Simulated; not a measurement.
# Second-order optical response of Sn2SeO (model structure)

Aim: the second-order susceptibility of Sn2SeO (model structure), which has no centre of inversion. The cell was made here by substitution or stacking, whether or not such a phase is known.

Program: an electronic-structure code. Level of theory: DFT, PBE, plane-wave PAW, default files, scalar-relativistic, independent-particle optical response without local fields. Results are calculated unless marked as measured.

## (1) The structure

The cell holds 4 atoms: 2 Sn, 1 Se and 1 O. Cell: a = 4.327 Å, b = 3.757 Å, c = 29.350 Å, α = 90.0°, β = 90.0°, γ = 90.0°. All S replaced by O in a single layer of Sn2SeS. Vacuum lies along c. The height across the vacuum is the one that the program set for its solve, not the one typed.

As a file:

```cif
data_structure
_symmetry_space_group_name_H-M 'P 1'
_symmetry_Int_Tables_number 1
_cell_length_a 4.3272
_cell_length_b 3.7567
_cell_length_c 29.3499
_cell_angle_alpha 90.000
_cell_angle_beta 90.000
_cell_angle_gamma 90.000
_cell_volume 477.11
loop_
_atom_site_label
_atom_site_type_symbol
_atom_site_fract_x
_atom_site_fract_y
_atom_site_fract_z
_atom_site_occupancy
Sn1 Sn 0.00000 0.00000 0.27612 1
Sn2 Sn 0.53605 0.50000 0.37067 1
Se3 Se 0.39822 0.50000 0.28498 1
O4 O 0.89690 0.00000 0.35781 1
```

## (2) Relaxation

Spectra hang on bond lengths, so the cell is first brought to its minimum.

This step: DFT, PBE, plane-wave PAW, default files, scalar-relativistic, relaxation.

input.yaml reads:

```yaml
crystal:
  lattice:
    - [4.32715422, 0.0, 0.0]
    - [0.0, 3.75668975, 0.0]
    - [0.0, 0.0, 18.98312964]
  atoms:
    - { symbol: Sn, position: [0.0, 0.0, 0.42690976] }
    - { symbol: Sn, position: [0.53604503, 0.5, 0.57309024] }
    - { symbol: Se, position: [0.39821977, 0.5, 0.44060383] }
    - { symbol: O, position: [0.89690045, 0.0, 0.55321112] }
  periodic: [true, true, false]
kpoints:
  mp_grid: { grid: [6, 7, 1] }
scf:
  occupations: { method: fermi_dirac, width: 0.05 }
hamiltonian:
  xc: pbe
  pseudopotentials: { kind: paw }
output:
  forces: true
  stress: true
relax:
  f_tol: 0.02
  max_steps: 50
  cell: {}
```

Run with:

```
$ dft run input.yaml --threads 4 --pin off --max-ram 8192MiB --backend cpu --events-out ev --progress --plain --runs-dir out
```

Numbers of over 12 decimals in the logs are rounded to 6 here.

Log:

```text
[...]
cell:  # Å, volume = 540.1610 Å³
    - [4.916237, 0, 0]
    - [0, 3.743548, 0]
    - [0, 0, 29.349926]
  atoms:
    - { symbol: Sn, position: [-0.024672, -2.272209780406824e-18, 0.278739] }
    - { symbol: Sn, position: [0.641173, 0.500000, 0.372158] }
    - { symbol: Se, position: [0.375239, 0.500000, 0.290172] }
    - { symbol: O, position: [0.839426, 8.072617282521755e-18, 0.348503] }
[key lines of the parts left out:]
SCF converged after 9 iterations
Free energy (F): -18085.194130 eV
Fermi energy:    -4.190540 eV
P = ½ c Tr σ = 0.0177 N/m
```

Wall time 34 s (4 threads of AMD EPYC 9R45, shared host); peak memory 0.97 GiB; 2.1 min of CPU time.

With the open boundary the program solves in a cell lengthened to 29.3 Å along the normal; volumes below are of that cell.

Step by step:

| step | energy less that of the first step (eV) | largest force component (eV/Å) | volume (Å³) |
| --- | --- | --- | --- |
| 1 | 0.0000 | 1.8991 | 477.11 |
| 2 | -0.7115 | 0.9363 | 479.62 |
| 3 | -0.8619 | 0.4848 | 484.63 |
| 4 | -0.9323 | 0.1171 | 499.21 |
| 5 | -0.9499 | 0.0764 | 509.26 |
| 6 | -0.9585 | 0.0628 | 521.66 |
| 7 | -0.9612 | 0.0577 | 521.50 |
| 8 | -0.9621 | 0.0394 | 521.36 |
| 9 | -0.9633 | 0.0155 | 521.38 |
| 10* | -0.9826 | 0.0148 | 521.38 |
| 11 | -0.9860 | 0.0410 | 527.22 |
| 12 | -0.9864 | 0.0258 | 531.95 |
| 13 | -0.9848 | 0.0488 | 538.36 |
| 14 | -0.9860 | 0.0133 | 536.68 |
| 15* | -0.9906 | 0.0135 | 536.68 |
| 16 | -0.9906 | 0.0209 | 538.14 |
| 17 | -0.9892 | 0.0857 | 542.48 |
| 18 | -0.9903 | 0.0114 | 540.16 |
| 19* | -0.9912 | 0.0114 | 540.16 |

Relaxation steps marked * repeat the geometry before them on a plane-wave basis chosen anew for their cell, so energy and pressure can jump there. Relaxation step 17 was tried and not accepted.

Forces are held to the 2 operations that the run works with; a distortion that breaks them can't arise in this run.

| cell as run | before | after | change |
| --- | --- | --- | --- |
| a (Å) | 4.327 | 4.916 | +13.6 % |
| b (Å) | 3.757 | 3.744 | -0.3 % |

The atoms that moved most (Å, along periodic axes as changes of fractional coordinates times the final cell, across vacuum about the mean position):

| atom | dx | dy | dz | length |
| --- | --- | --- | --- | --- |
| Sn2 | 0.517 | 0.000 | 0.044 | 0.519 |
| O4 | -0.283 | 0.000 | -0.273 | 0.393 |
| Se3 | -0.113 | 0.000 | 0.153 | 0.190 |
| Sn1 | -0.121 | 0.000 | 0.077 | 0.144 |

Final coordinates:

```cif
data_structure
_symmetry_space_group_name_H-M 'P 1'
_symmetry_Int_Tables_number 1
_cell_length_a 4.9162
_cell_length_b 3.7435
_cell_length_c 29.3499
_cell_angle_alpha 90.000
_cell_angle_beta 90.000
_cell_angle_gamma 90.000
_cell_volume 540.16
loop_
_atom_site_label
_atom_site_type_symbol
_atom_site_fract_x
_atom_site_fract_y
_atom_site_fract_z
_atom_site_occupancy
Sn1 Sn 0.97533 0.00000 0.27874 1
Sn2 Sn 0.64117 0.50000 0.37216 1
Se3 Se 0.37524 0.50000 0.29017 1
O4 O 0.83943 0.00000 0.34850 1
```

The relaxation ends with a largest force component of 0.011 eV/Å.

## (3) Ground state and bands

First the ground state: is it a metal or has it a gap?

This step: DFT, PBE, plane-wave PAW, default files, scalar-relativistic, ground state.

input.yaml reads:

```yaml
crystal:
  lattice:
    - [4.916236559, 0.0, 0.0]
    - [0.0, 3.7435483206, 0.0]
    - [0.0, 0.0, 29.3499260054]
  atoms:
    - { symbol: Sn, position: [-0.0246718622, 0.0, 0.2787389874] }
    - { symbol: Sn, position: [0.6411725396, 0.5, 0.3721581607] }
    - { symbol: Se, position: [0.3752385009, 0.5, 0.2901724973] }
    - { symbol: O, position: [0.8394260716, 0.0, 0.3485025214] }
  periodic: [true, true, false]
kpoints:
  mp_grid: { grid: [6, 7, 1] }
  band_path:
    path:
      - [0.0, 0.0, 0.0]
      - [-0.5, 0.0, 0.0]
      - [-0.5, -0.5, 0.0]
      - [0.0, -0.5, 0.0]
      - [0.0, 0.0, 0.0]
      - [-0.5, -0.5, 0.0]
    npoints: 12
scf:
  occupations: { method: fermi_dirac, width: 0.05 }
  n_extra_bands: 8
hamiltonian:
  xc: pbe
  pseudopotentials: { kind: paw }
output:
  forces: true
  stress: true
  populations: true
  write_bands: true
```

Log:

```text
[...]
Crystal: 4 atoms, lattice volume = 540.161 Å³
Basis set: ecut = 420 eV, 10587 PW (Γ), exchange–correlation on 72×54×400 points (8 copies of the dense FFT grid, shifted against one another)
Bands: 33, of which v1, the nominal top of the filled ones, is band 25 counted from 1 (24 counted from 0)
[...]
k-points: 16 of 42 (time reversal used)
[...]
SCF 1 converged in 9 iterations: F = -18085.194130 eV  dr2 = 3.88e-9
[...]
SCF converged after 9 iterations
Free energy (F): -18085.194130 eV
[...]
Fermi energy:    -4.190603 eV
[...]
```

It took 5.8 s on 4 threads; peak memory 1.3 GiB.

Read-outs, printed or worked out from the files:

```
free energy                  : -18085.1941 eV
Fermi energy                 : -4.191 eV
gap by band count            : 1.418 eV
electrons                    : 50
symmetry operations          : 2
gap on the path              : 1.272 eV
least direct gap on the path : 1.551 eV
```

There is a gap, 1.27 eV on the path. The cell is left with forces up to 0.01 eV/Å after its relaxation.

## (4) Spectrum

With the density converged, the vertical transitions are summed over the zone.

This step: DFT, PBE, plane-wave PAW, default files, scalar-relativistic, independent-particle optical response without local fields.

input.yaml, the sections that differ from step 3:

```yaml
kpoints:
  mp_grid: { grid: [6, 7, 1] }
scf:
  occupations: { method: fixed }
output:
  optics:
    e_range: [0, 20]
    de: 0.05
    sigma: 0.1
    nscf_kmesh: { grid: [10, 12, 1] }
    bands: { spectra_wanted_up_to: 20 }
# crystal, hamiltonian: as in step 3
```

Log:

```text
[...]
Crystal: 4 atoms, lattice volume = 540.161 Å³
Basis set: ecut = 420 eV, 10587 PW (Γ)
Bands: 30, of which v1, the nominal top of the filled ones, is band 25 counted from 1 (24 counted from 0)
Symmetry: 2 space group operations
[...]
k-points: 16 of 42 (time reversal used)
[...]
SCF iter   1: F=—  HF=-18085.196655 eV  |F-HF|=—  |Δ(HF+E_count)|=         —  Δρ=1.11e-3  dr2=2.25e-2  ethr=1.77e-3  ⟨swp⟩=7.0  Hψ=2117  notcnv=0  defer=47
[...]
SCF iter  13: F=-18085.194165 eV  HF=-18085.194165 eV  |F-HF|=3.27e-11  |Δ(HF+E_count)|=  1.09e-11  Δρ=1.53e-8  dr2=1.53e-12  ethr=1.00e-12  ⟨swp⟩=2.2  Hψ=1328  notcnv=0
SCF 1 converged in 13 iterations: F = -18085.194165 eV  dr2 = 1.53e-12
[...]
NSCF: frozen V_eff on 42 k-points
[...]
output.optics: what the bands over the 178 summed would add to eps1, eps2 and the energy-loss function is held between a lower and an upper bound (5 Lanczos steps). eps1, eps2 and their loss function (loss_summed_bands) are given on every row as the summed bands alone make them. Along an axis, on a row where the two bounds hold the loss function to about 1 % of the greater of itself and 0.5 % of |1/eps|, its cell (loss_completed) is given, with the completed eps1 and eps2 that it is formed of (a cell that is left empty reads nan in the table and null in the record). The two bounds hold it so along every axis on all 401 rows up to 20.000 eV. [rest of the remark cut]
SCF converged after 13 iterations
Free energy (F): -18085.194165 eV
[...]
Internal energy: -18085.194165 eV  (E = F + TS)
E sigma→0 (E₀):  -18085.194165 eV
Fermi energy:    -4.924257 eV
[...]
--- Band table (eV; the first three rows and the last of 16) ---
  k-point 0: bands = [... 21 lower, -7.6300, -6.3893, -5.4506, -5.1293, -2.7875, -2.0380 (-2.0380°), -0.8196 (-0.8202°), -0.2847, ... 1 higher]
  k-point 1: bands = [... 21 lower, -7.4565, -6.3358, -5.9149, -5.1253, -2.5099, -1.7981 (-1.7981°), -0.9525 (-0.9524°), -0.5201, ... 1 higher]
  k-point 2: bands = [... 21 lower, -7.1853, -6.4851, -5.9678, -5.1947, -2.6994, -1.8259, -1.1183 (-1.1182°), -0.9691, ... 1 higher]
  k-point 15: bands = [... 21 lower, -7.7972, -7.1479, -6.0508, -5.3534, -1.8727, -1.7640, -1.3142, -0.3724, ... 1 higher]
  ° read free of the cell's end (the report's vacuum.weakly_bound_levels)
```

Wall time 90 s (4 threads); peak memory 3.3 GiB.

Read-outs, printed or worked out from the files:

```
static polarisability along x                         : 4.372 Å
onset (0.5 % absorbance, or the direct gap if higher) : 1.587 eV
strongest absorbance peak                             : 3.189 eV
peak absorbance                                       : 16.72 %
least direct gap on the mesh                          : 1.551 eV
bands summed                                          : 178
spectra valid up to                                   : 27.94 eV
program's estimate of the k-sum error in Im epsilon   : 0.09 %
electrons in the f-sum                                : 26.50
```

The absorbance of the free sheet has structure finer than the step of the table below, so its rows give means over 0.5 eV, whole bins alone (the curve runs from 0 to 20 eV). Peaks (eV: height): E ∥ x 2.65: 9.45, 3.20: 16.7, 3.85: 16.1, 4.70: 11.7, 5.10: 9.40, 7.30: 6.54; E ∥ y 3.40: 15.4, 5.20: 15.3, 5.80: 14.3, 7.75: 7.15.

Table of absorbance of the free sheet by photon energy; means over each step:

| photon energy (eV) | E ∥ x (%) | E ∥ y (%) |
| --- | --- | --- |
| 1.0 | 0 | 0 |
| 1.5 | 0.695 | 1.18 |
| 2.0 | 3.64 | 3.39 |
| 2.5 | 7.00 | 3.89 |
| 3.0 | 11.9 | 6.96 |
| 3.5 | 13.2 | 11.1 |
| 4.0 | 14.5 | 9.96 |
| 4.5 | 9.88 | 12.7 |
| 5.0 | 8.68 | 14.3 |
| 5.5 | 6.64 | 11.9 |
| 6.0 | 6.35 | 10.8 |
| 6.5 | 4.92 | 8.07 |
| 7.0 | 5.81 | 6.13 |
| 7.5 | 5.63 | 6.63 |
| 8.0 | 4.53 | 6.64 |
| 8.5 | 4.47 | 6.08 |
| 9.0 | 5.67 | 6.23 |
| 9.5 | 5.49 | 5.57 |
| 10.0 | 5.49 | 4.39 |
| 10.5 | 5.59 | 3.84 |
| 11.0 | 4.38 | 3.49 |
| 11.5 | 4.25 | 3.42 |
| 12.0 | 3.45 | 2.99 |
| 12.5 | 2.90 | 3.11 |
| 13.0 | 2.86 | 2.77 |
| 13.5 | 2.43 | 2.24 |
| 14.0 | 2.08 | 1.99 |
| 14.5 | 2.05 | 1.94 |
| 15.0 | 1.80 | 1.85 |
| 15.5 | 1.98 | 1.72 |
| 16.0 | 2.00 | 1.74 |
| 16.5 | 1.83 | 1.58 |
| 17.0 | 1.69 | 1.52 |
| 17.5 | 1.56 | 1.50 |
| 18.0 | 1.37 | 1.30 |
| 18.5 | 1.35 | 1.15 |
| 19.0 | 1.35 | 1.08 |
| 19.5 | 1.28 | 1.09 |

## (5) Second-order susceptibility

Perturbation theory gives the static χ(2) as a third derivative of the energy, with local fields and without empty bands; it vanishes with a centre of inversion.

This step: DFT, PBE, plane-wave PAW, default files, scalar-relativistic, static second-order response by perturbation theory.

input.yaml, as its differences from that of step 4:

```diff
@@ -18,8 +18,3 @@
   pseudopotentials: { kind: paw }
-output:
-  optics:
-    e_range: [0, 20]
-    de: 0.05
-    sigma: 0.1
-    nscf_kmesh: { grid: [10, 12, 1] }
-    bands: { spectra_wanted_up_to: 20 }
+dielectric:
+  raman: true
```

Log:

```text
[...]
Crystal: 4 atoms, lattice volume = 540.161 Å³
Basis set: ecut = 420 eV, 10587 PW (Γ), exchange–correlation on 72×54×400 points (8 copies of the dense FFT grid, shifted against one another)
Bands: 30, of which v1, the nominal top of the filled ones, is band 25 counted from 1 (24 counted from 0)
[...]
k-points: 22 of 42 (irreducible under 1 space group operation, time reversal used)
[...]
SCF 1 converged in 11 iterations: F = -18085.194130 eV  dr2 = 5.28e-11
[...]
DFPT response loops at Γ: preconditioner auto → none (the input reference at scf.mixing.eps_inf says where Resta's filter doesn't serve); β = 0.50; Broyden in place of MSR1
[...]
Bands: 26, of which v1, the nominal top of the filled ones, is band 25 counted from 1 (24 counted from 0)
k-points: 84
[...]
SCF 1 converged in 8 iterations: F = -18085.181932 eV  dr2 = 1.73e-11
[...]
SCF converged after 11 iterations
Free energy (F): -18085.194130 eV
[...]
Fermi energy:    -4.924285 eV
[...]
ε∞ (high-frequency dielectric tensor):
[...]
α∞ (the layer's polarisability for a field applied outside it; Å, Gaussian; ε∞ is over the cell's 29.350 Å):
[...]
solved inside a basis spanned on kpoints, on 12×14×2 k-points transformed towards the longest dipole: ε∞ is read to err by 1.0e-2, Z* by 3.0e-2 e (field_mesh: kpoints solves on kpoints); Z* is corrected for what the basis lacks
[...]
```

Wall time 5.8 min (4 threads); peak memory 3.6 GiB; 21 min of CPU time.

Numbers from this step:

| Property | Result |
| --- | --- |
| largest chi(2) component at low energy | 67.06 nm pm/V |

Static second-order susceptibility, cell value times cell height. Chi2, by row:

| component | χ(2) (nm·pm/V) |
| --- | --- |
| xxx | 67.06 |
| xxz | -10.3 |
| xyy | -8.75 |
| xzz | -0.71 |
| yyz | -6.98 |
| zzz | -0.63 |

## (6) What came out

```json
{
 "gap on the path": "1.27 eV",
 "least direct gap on the path": "1.55 eV",
 "static polarisability along x": "4.37 Å",
 "onset (0.5 % absorbance, or the direct gap if higher)": "1.59 eV",
 "strongest absorbance peak": "3.19 eV",
 "peak absorbance": "16.7 %",
 "largest chi(2) component at low energy (second-order susceptibility)": "67.1 nm pm/V"
}
```

What this shows: The largest component at low energy is 67.1 nm pm/V. In the base spectrum excitons and phonon-assisted transitions are missing, and so are local fields; PBE gaps are as a rule too small, which pulls the onset down and the polarisability up. In the base run ε includes the program's bounded estimate of what the bands above those summed add. Spin-orbit coupling is left out although heavy atoms are present. In the base run the cell is 29.3 Å high, and the in-plane polarisability is (ε − 1) times that height over 4π; a run in another cell uses its own height.

[Logs are printed without paths, hosts, clocks, repeated set-up lines and the standing remarks that a program may print on its own settings, such as how far it seeks lower states.]

[Hosts, paths, dates, database ids (printed as entryN), source tags and the programs' standing remarks are cut or masked in the printed files.]
